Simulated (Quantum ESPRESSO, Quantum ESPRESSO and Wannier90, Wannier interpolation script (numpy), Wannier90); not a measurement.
## Cs: Hall response at cheaper and tighter settings

Cheaper and tighter settings are run for Cs. Which results move, and what do they cost?

Method: PBE, plane waves, spinors with spin–orbit coupling; Wannier interpolation, in Quantum ESPRESSO and Wannier90.

**1. The starting structure**

Symmetry: Im-3m, No. 229, cubic system. The conventional cell has a = 6.067 Å, b = 6.067 Å, c = 6.067 Å, α = 90.00°, β = 90.00°, γ = 90.00°.

The cell is taken from the Crystallography Open Database. 

**2. SCF on spinors, Quantum ESPRESSO**

A spin Hall current needs spin–orbit coupling here, so the states are spinors from the start. The run fixes the density and the energy scale for the windows of the Wannier step.

The input, scf.in:

```
&control
  calculation = 'scf', prefix = 'w', outdir = './tmp', pseudo_dir = './pseudo'
/
&system
  ibrav = 0, nat = 1, ntyp = 1
  ecutwfc = 38
  occupations = 'smearing', smearing = 'fd', degauss = 0.003675
  nbnd = 19
  noncolin = .true., lspinorb = .true.
/
&electrons
  conv_thr = 1e-09, mixing_beta = 0.4, mixing_mode = 'plain', electron_maxstep = 100
/
CELL_PARAMETERS angstrom
 -3.03350000 3.03350000 3.03350000
 3.03350000 -3.03350000 3.03350000
 3.03350000 3.03350000 -3.03350000
ATOMIC_SPECIES
 Cs 1.0 Cs.upf
ATOMIC_POSITIONS crystal
 Cs 0.00000000 0.00000000 0.00000000
K_POINTS automatic
 4 4 4 0 0 0
```

Started as:

```sh
$ OMP_NUM_THREADS=1 mpirun -n 4 pw.x -nk 4 -in scf.in > scf.out
```

Log:

```text
[excerpt: banner, timings and solver notes left out]
Program PWSCF v.7.5 starts
     bravais-lattice index     =            0
     lattice parameter (alat)  =       9.9290  a.u.
     unit-cell volume          =     753.5093 (a.u.)^3
     number of atoms/cell      =            1
     number of atomic types    =            1
     number of electrons       =         9.00
     number of Kohn-Sham states=           19
[...]
Called by electrons:
     Called by c_bands:
     Called by *egterg:
     Called by h_psi:
                                        0.00s GPU  (      94 calls)
     General routines
     Parallel routines
=------------------------------------------------------------------------------=
   JOB DONE.
=------------------------------------------------------------------------------=
=------------------------------------------------------------------------------=
   JOB DONE.
=------------------------------------------------------------------------------=
[key lines of the parts left out:]
!    total energy              =     -46.78104918 Ry
the Fermi energy is     2.3900 ev
convergence has been achieved in   7 iterations
```

The job ended after 4.5 s (4 MPI ranks of Arm Neoverse V2, shared host; 17 s of CPU time).

Read from the output:

```yaml
fermi_energy: 2.39 eV
```

The run, held to time reversal, converged; its Fermi energy lies at 2.39 eV on this program's zero.

**3. States on the Wannier mesh**

This interface needs every point of a uniform mesh, without symmetry, and many empty states for the outer window.

The input, nscf.in:

```
&control
  calculation = 'nscf', prefix = 'w', outdir = './tmp', pseudo_dir = './pseudo', verbosity = 'low'
/
&system
  ibrav = 0, nat = 1, ntyp = 1
  ecutwfc = 38
  occupations = 'smearing', smearing = 'fd', degauss = 0.003675
  nbnd = 26
  noncolin = .true., lspinorb = .true.
  nosym = .true., noinv = .true.
/
&electrons
  conv_thr = 1e-09, mixing_beta = 0.4, mixing_mode = 'plain', electron_maxstep = 100, diago_full_acc = .true.
/
CELL_PARAMETERS angstrom
 -3.03350000 3.03350000 3.03350000
 3.03350000 -3.03350000 3.03350000
 3.03350000 3.03350000 -3.03350000
ATOMIC_SPECIES
 Cs 1.0 Cs.upf
ATOMIC_POSITIONS crystal
 Cs 0.00000000 0.00000000 0.00000000
K_POINTS crystal
27
 0.0000000000 0.0000000000 0.0000000000 0.03703704
 0.0000000000 0.0000000000 0.3333333333 0.03703704
 0.0000000000 0.0000000000 0.6666666667 0.03703704
 ... (the rest of the uniform mesh)
```

Started as:

```sh
$ OMP_NUM_THREADS=1 mpirun -n 4 pw.x -nk 4 -in nscf.in > nscf.out
```

Log:

```text
[excerpt: banner, timings and solver notes left out]
[banner, memory and clock lines left out]
     bravais-lattice index     =            0
     lattice parameter (alat)  =       9.9290  a.u.
     unit-cell volume          =     753.5093 (a.u.)^3
     number of atoms/cell      =            1
     number of atomic types    =            1
     number of electrons       =         9.00
     number of Kohn-Sham states=           26
     kinetic-energy cutoff     =      38.0000  Ry
     charge density cutoff     =     152.0000  Ry
[...]
8.3491   8.3491
          k = 1.1547 1.1547 1.1547 (  2964 PWs)   bands (ev):
   -21.4214 -21.4214  -9.3929  -9.3929  -7.8091  -7.8091  -7.7430  -7.7430
     3.2206   3.2206   3.2430   3.2430   3.3282   3.3282   5.7733   5.7733
     5.9235   5.9235   5.9723   5.9723   7.7147   7.7147   7.7446   7.7446
     8.4579   8.4579
     the Fermi energy is     2.4903 ev
     (compare with:     2.3900 eV, computed in scf)
     XML data file, pseudopotentials, collected wavefunctions
                                        0.00s GPU  (     503 calls)
                                        0.00s GPU  (     503 calls)
```

It took 23 s on 4 MPI ranks; 91 s of CPU time.

**4. The interface to Wannier90**

Overlaps between neighbouring points give spreads and the position operator; the spin matrices serve the spin current.

The input, pw2wan.in:

```
&inputpp
  outdir = './tmp', prefix = 'w', seedname = 'w'
  write_mmn = .true., write_amn = .true., write_spn = .true., spn_formatted = .true.
/
```

Started as:

```sh
$ OMP_NUM_THREADS=1 mpirun -n 4 pw2wannier90.x -in pw2wan.in > pw2wannier90.out
```

Log:

```text
[excerpt: banner, timings and solver notes left out]
[banner, memory and clock lines left out]
     Reading nscf_save data
     ./tmp/w.save/
     IMPORTANT: XC functional enforced from input :
     Exchange-correlation= PBE
                           (   1   4   3   4   0   0   0)
     Any further DFT definition will be discarded
     Please, verify this is what you really want
     Reading collected, re-writing distributed wavefunctions
      Spin CASE ( non-collinear )
  Wannier mode is: standalone
  -----------------
  *** Reading nnkp
  -----------------
[...]
0.000000    0.000000    0.000000  1  1  1    1.000000
[... cut ...]
  *** Compute  A projections
  Number of local k points =       27
  AMN calculated
  ---------------
  *** Compute  M
  ---------------
  Number of local k points =       27
  MMN calculated
  ------------------
  *** Compute  Spin
  ------------------
  Number of local k points =       27
  SPIN calculated
  *** Orbital terms are not computed
  *** SHC terms are not computed
  ----------------
  *** Write bands
  ----------------
  *** Plot info is not printed
  *** Parity info is not printed
  ------------
  *** Stop pp
  ------------
     Internal routines:
     Internal routines:
```

Run time: 3.8 s. Hardware: 4 MPI ranks; 15 s of CPU time.

**5. Wannier90**

The subspace is chosen for smoothness across the zone with the frozen states kept; with no localisation steps the functions are the projections of the trial orbitals on that subspace.

The input, w.win:

```
num_wann = 8
num_bands = 18
exclude_bands = 1-8
dis_win_max = 7.68
dis_froz_max = 4.39
dis_num_iter = 40
dis_conv_tol = 1e-7
dis_mix_ratio = 0.8
num_iter = 0
conv_tol = 1e-6
conv_window = 4
num_print_cycles = 50
guiding_centres = true
spinors = true
spn_formatted = true
write_u_matrices = true
begin projections
f=0.000000,0.000000,0.000000:s;p
end projections
begin unit_cell_cart
ang
 -3.03350000 3.03350000 3.03350000
 3.03350000 -3.03350000 3.03350000
 3.03350000 3.03350000 -3.03350000
end unit_cell_cart
begin atoms_frac
Cs 0.00000000 0.00000000 0.00000000
end atoms_frac
mp_grid = 3 3 3
begin kpoints
 0.0000000000 0.0000000000 0.0000000000
 0.0000000000 0.0000000000 0.3333333333
 0.0000000000 0.0000000000 0.6666666667
 ... (the rest of the uniform mesh)
end kpoints
```

Started as:

```sh
$ OMP_NUM_THREADS=1 mpirun -n 4 wannier90.x w > wannier90.out
```

Log:

```text
[excerpt: banners, tables of k-points and intermediate centres left out]
                                    SYSTEM
                                    ------
                              Lattice Vectors (Ang)
                    a_1    -3.033500   3.033500   3.033500
                    a_2     3.033500  -3.033500   3.033500
                    a_3     3.033500   3.033500  -3.033500
                   Unit Cell Volume:     111.65855  (Ang^3)
                        Reciprocal-Space Vectors (Ang^-1)
                    b_1     0.000000   1.035633   1.035633
[...]
 All done: wannier90 exiting
```

Wannier90's subspace iteration was stopped at its cap, which is common practice; the check of the interpolation is the first test of the model.

This step gave:

```
gauge-invariant spread : 33.82 Å²
diagonal spread        : 99.08 Å²
off-diagonal spread    : 47.42 Å²
total spread           : 180.3 Å²
```

Interpolated by postw90 (geninterp) along a path through the zone, the model misses the run's bands near the Fermi energy by 258 meV r.m.s. (1164 meV at most).

**6. Interpolation on dense meshes**

Now the model is summed over the zone. Several meshes show the convergence; the finer ones use the symmetry of the state to skip equivalent points.

A script takes Wannier90's subspace and gauge as they are, with no iterations of its own, and reads the exact spin matrices. Pairs of states closer than 0.02 eV are damped in the spin and orbital sums (the key broadening serves the optics alone). Meshes are rounded to multiples of the Wannier mesh, and the results are averaged over the point group, which imposes its zeros and equalities. 

The input, berry.in:

```
seed = w
model = wannier90
reduce_mesh = true
fermi_energy = 2.38995
temperature = 300
threads = 4
electrons = 1
meshes = 24 24 24  48 48 48  72 72 72
outer_window = 0.47 7.68
frozen_window = 0.47 4.39
broadening = 0.1
```

Started as:

```sh
$ python berry.py berry.in
```

Log:

```text
Wannier interpolation of Berry-phase quantities

 bands 18, functions 8, k-points 27 (3 3 3), neighbours 12
 states in the outer window: 12 to 14; frozen: 2 to 6
 subspace: Omega_I = 33.8240 A^2 [...]; least singular value of the projections 1.10e-09; [...]; share on the trial orbitals 0.6555
 total spread 178.3735 A^2
   n      centre (A)                     spread (A^2)
   1    0.0000    0.0000    0.0000     9.5201
   2    0.0000    0.0000    0.0000    11.4434
   3    0.6741    0.0000    0.0000    24.7939
   4   -0.5056    0.3370    0.5056    27.6367
   5    0.1685   -0.3371   -0.1685    25.2584
   6    0.0000    0.5056    0.5055    23.5550
[...]
sums are averaged over 96 operations of the point group (48 with time reversal)
 Fermi level of the model for 1 electrons at 300 K: 2.3630 eV (-27 meV from the typed one)
 model ready after 0 s

 anomalous Hall conductivity at the Fermi level (S/cm)
   mesh            T = 0: yz          zx          xy    |  T: yz          zx          xy       seconds   points summed
   24   24   24          0.0         0.0         0.0  |         0.0         0.0         0.0       0.5     13824
   48   48   48          0.0         0.0         0.0  |         0.0         0.0         0.0       0.3      3915
   72   72   72          0.0         0.0         0.0  |         0.0         0.0         0.0       0.6     11151
 mesh 24 24 24: spin Hall z:xy x:yz y:zx      56.1      56.1      56.1; orbital     -11.2     -11.2     -11.2; Nernst   0.000   0.000   0.000
 mesh 48 48 48: spin Hall z:xy x:yz y:zx      31.5      31.5      31.5; orbital       2.9       2.9       2.9; Nernst   0.000   0.000   0.000
 mesh 72 72 72: spin Hall z:xy x:yz y:zx      30.1      30.1      30.1; orbital       2.7       2.7       2.7; Nernst   0.000   0.000   0.000
 largest part removed by the averaging on the shifted mesh 24 24 24 (noise of model and mesh): ahc 44, shc 238, ohc 50

 at the Fermi level, T = 300 K: states below 1.005, density of states 1.593 /eV a cell
[...]
plasma energies xx yy zz (eV):    3.403    3.403    3.403
[...]
spin Hall conductivity ((hbar/e) S/cm); rows current, columns field
   x         0.0        0.0        0.0
             0.0        0.0       30.1
             0.0      -30.1        0.0
   y         0.0        0.0      -30.1
             0.0        0.0        0.0
            30.1        0.0        0.0
   z         0.0       30.1        0.0
           -30.1        0.0        0.0
             0.0        0.0        0.0
 orbital (atom-centred) Hall conductivity ((hbar/e) S/cm); rows current, columns field
   x         0.0        0.0        0.0
             0.0        0.0        2.7
             0.0       -2.7        0.0
   y         0.0        0.0       -2.7
             0.0        0.0        0.0
             2.7        0.0        0.0
   z         0.0        2.7        0.0
            -2.7        0.0        0.0
             0.0        0.0        0.0
[...]
done after 2 s
```

The job ended after 2.1 s (4 threads; peak memory 0.09 GiB; 5 s of CPU time).

The model misses the run's bands near the Fermi energy by more than 50 meV r.m.s. or 400 meV, so its sums are not taken as properties.

Numbers from this step:

| Quantity | Value |
| --- | --- |
| least singular value of the projections | 1.10e-9 |
| miss along the path near the Fermi energy, r.m.s. | 0.258 eV |
| miss along the path near the Fermi energy, largest | 1.164 eV |

**7. SCF on spinors, Quantum ESPRESSO**

The chain is run anew with the cutoff, the self-consistent mesh and the top of the frozen window raised together, so their effects aren't told apart.

scf.in: that of step 2 with these lines changed.

```diff
@@ -5,3 +5,3 @@
   ibrav = 0, nat = 1, ntyp = 1
-  ecutwfc = 38
+  ecutwfc = 43
   occupations = 'smearing', smearing = 'fd', degauss = 0.003675
@@ -22,2 +22,2 @@
 K_POINTS automatic
- 4 4 4 0 0 0
+ 5 5 5 0 0 0
```

Started as:

```sh
$ OMP_NUM_THREADS=1 mpirun -n 4 pw.x -nk 4 -in scf.in > scf.out
```

Log:

```text
[excerpt: banner, timings and solver notes left out]
[banner, memory and clock lines left out]
     bravais-lattice index     =            0
     lattice parameter (alat)  =       9.9290  a.u.
     unit-cell volume          =     753.5093 (a.u.)^3
     number of atoms/cell      =            1
     number of atomic types    =            1
     number of electrons       =         9.00
     number of Kohn-Sham states=           19
[...]
The total energy is F=E-TS. E is the sum of the following terms:
     one-electron contribution =     -17.24437913 Ry
     hartree contribution      =       9.86609446 Ry
     xc contribution           =     -13.69430287 Ry
     ewald contribution        =     -25.71118383 Ry
     convergence has been achieved in   7 iterations
     XML data file, charge density, pseudopotentials, collected wavefunctions
                                        0.00s GPU  (     149 calls)
                                        0.00s GPU  (     149 calls)
[key lines of the parts left out:]
!    total energy              =     -46.78467590 Ry
the Fermi energy is     2.4278 ev
```

It took 9 s on 4 MPI ranks.

This step gave:

```yaml
fermi_energy: 2.428 eV
```

The run, held to time reversal, converged; its Fermi energy lies at 2.43 eV on this program's zero.

Against the run before, the free energy moves by -49 meV an atom.

**8. Wannier90**

Wannier90 is run for this member, with no localisation steps.

w.win: that of step 5 with these lines changed.

```diff
@@ -3,4 +3,4 @@
 exclude_bands = 1-8
-dis_win_max = 7.68
-dis_froz_max = 4.39
+dis_win_max = 7.67
+dis_froz_max = 4.77
 dis_num_iter = 40
```

Started as:

```sh
$ OMP_NUM_THREADS=1 mpirun -n 4 wannier90.x w > wannier90.out
```

Log:

```text
[excerpt: banners, tables of k-points and intermediate centres left out]
                                    SYSTEM
                                    ------
                              Lattice Vectors (Ang)
                    a_1    -3.033500   3.033500   3.033500
                    a_2     3.033500  -3.033500   3.033500
                    a_3     3.033500   3.033500  -3.033500
                   Unit Cell Volume:     111.65855  (Ang^3)
                        Reciprocal-Space Vectors (Ang^-1)
                    b_1     0.000000   1.035633   1.035633
[...]
 All done: wannier90 exiting
```

Wannier90's subspace iteration was stopped at its cap, which is common practice; the check of the interpolation is the first test of the model.

This step gave:

| Item | Value |
| --- | --- |
| gauge-invariant spread | 33.84 Å² |
| diagonal spread | 103.3 Å² |
| off-diagonal spread | 47.21 Å² |
| total spread | 184.3 Å² |

Interpolated by postw90 (geninterp) along a path through the zone, the model misses the run's bands near the Fermi energy by 294 meV r.m.s. (1218 meV at most).

**9. Berry-phase sums**

The same sums are made on Wannier90's model.

The input, berry.in:

```
seed = w
model = wannier90
reduce_mesh = true
fermi_energy = 2.42779
temperature = 300
threads = 4
electrons = 1
meshes = 24 24 24  48 48 48  72 72 72
outer_window = 0.47 7.67
frozen_window = 0.47 4.77
broadening = 0.1
```

Started as:

```sh
$ python berry.py berry.in
```

Log:

```text
Wannier interpolation of Berry-phase quantities

 bands 18, functions 8, k-points 27 (3 3 3), neighbours 12
 states in the outer window: 12 to 14; frozen: 2 to 6
 subspace: Omega_I = 33.8371 A^2 [...]; least singular value of the projections 1.52e-10; [...]; share on the trial orbitals 0.6604
 total spread 182.6959 A^2
   n      centre (A)                     spread (A^2)
   1    0.0000    0.0000   -0.0001    10.4854
   2    0.0000    0.0000    0.0000     8.7156
   3    0.1685    0.0001    0.1685    29.2633
   4   -0.6741   -0.0001    0.0001    27.3098
   5    0.1685    0.5056    0.0000    26.2095
   6   -0.3371    0.8426   -0.1685    27.4592
[...]
sums are averaged over 96 operations of the point group (48 with time reversal)
 Fermi level of the model for 1 electrons at 300 K: 2.3616 eV (-66 meV from the typed one)
 model ready after 0 s

 anomalous Hall conductivity at the Fermi level (S/cm)
   mesh            T = 0: yz          zx          xy    |  T: yz          zx          xy       seconds   points summed
   24   24   24          0.0         0.0         0.0  |         0.0         0.0         0.0       0.5     13824
   48   48   48          0.0         0.0         0.0  |         0.0         0.0         0.0       0.3      3915
   72   72   72          0.0         0.0         0.0  |         0.0         0.0         0.0       0.5     11151
 mesh 24 24 24: spin Hall z:xy x:yz y:zx      36.4      36.4      36.4; orbital       7.8       7.8       7.8; Nernst   0.000   0.000   0.000
 mesh 48 48 48: spin Hall z:xy x:yz y:zx      11.9      11.9      11.9; orbital      12.8      12.8      12.8; Nernst   0.000   0.000   0.000
 mesh 72 72 72: spin Hall z:xy x:yz y:zx      14.5      14.5      14.5; orbital      15.1      15.1      15.1; Nernst   0.000   0.000   0.000
 largest part removed by the averaging on the shifted mesh 24 24 24 (noise of model and mesh): ahc 29, shc 230, ohc 81

 at the Fermi level, T = 300 K: states below 1.004, density of states 1.468 /eV a cell
[...]
plasma energies xx yy zz (eV):    3.310    3.310    3.310
[...]
spin Hall conductivity ((hbar/e) S/cm); rows current, columns field
   x         0.0        0.0        0.0
             0.0        0.0       14.5
             0.0      -14.5        0.0
   y         0.0        0.0      -14.5
             0.0        0.0        0.0
            14.5        0.0        0.0
   z         0.0       14.5        0.0
           -14.5        0.0        0.0
             0.0        0.0        0.0
 orbital (atom-centred) Hall conductivity ((hbar/e) S/cm); rows current, columns field
   x         0.0        0.0        0.0
             0.0        0.0       15.1
             0.0      -15.1        0.0
   y         0.0        0.0      -15.1
             0.0        0.0        0.0
            15.1        0.0        0.0
   z         0.0       15.1        0.0
           -15.1        0.0        0.0
             0.0        0.0        0.0
[...]
done after 2 s
```

Elapsed: 1.9 s, on 4 threads; peak memory 0.09 GiB.

The model misses the run's bands near the Fermi energy by more than 50 meV r.m.s. or 400 meV, so its sums are not taken as properties.

This step gave:

- least singular value of the projections: 1.52e-10
- miss along the path near the Fermi energy, r.m.s.: 0.2937 eV
- miss along the path near the Fermi energy, largest: 1.218 eV

(Part 1 of 2 ends here.)

[Logs and program files are shortened in this print: banners, set-up blocks, solver, clock and traceback lines can be left out without a mark of their own.]

[Logs are printed without paths, hosts, clocks, repeated set-up lines and the standing remarks that a program may print on its own settings, such as how far it seeks lower states.]

[Hosts, paths, dates, database ids (printed as entryN), source tags and the programs' standing remarks are cut or masked in the printed files.]

[Where a cell is said to come from a database of computed structures, the database is the Materials Project.]

[Lattice constants of own cells that a recipe calls measured were typed without a cited source.]
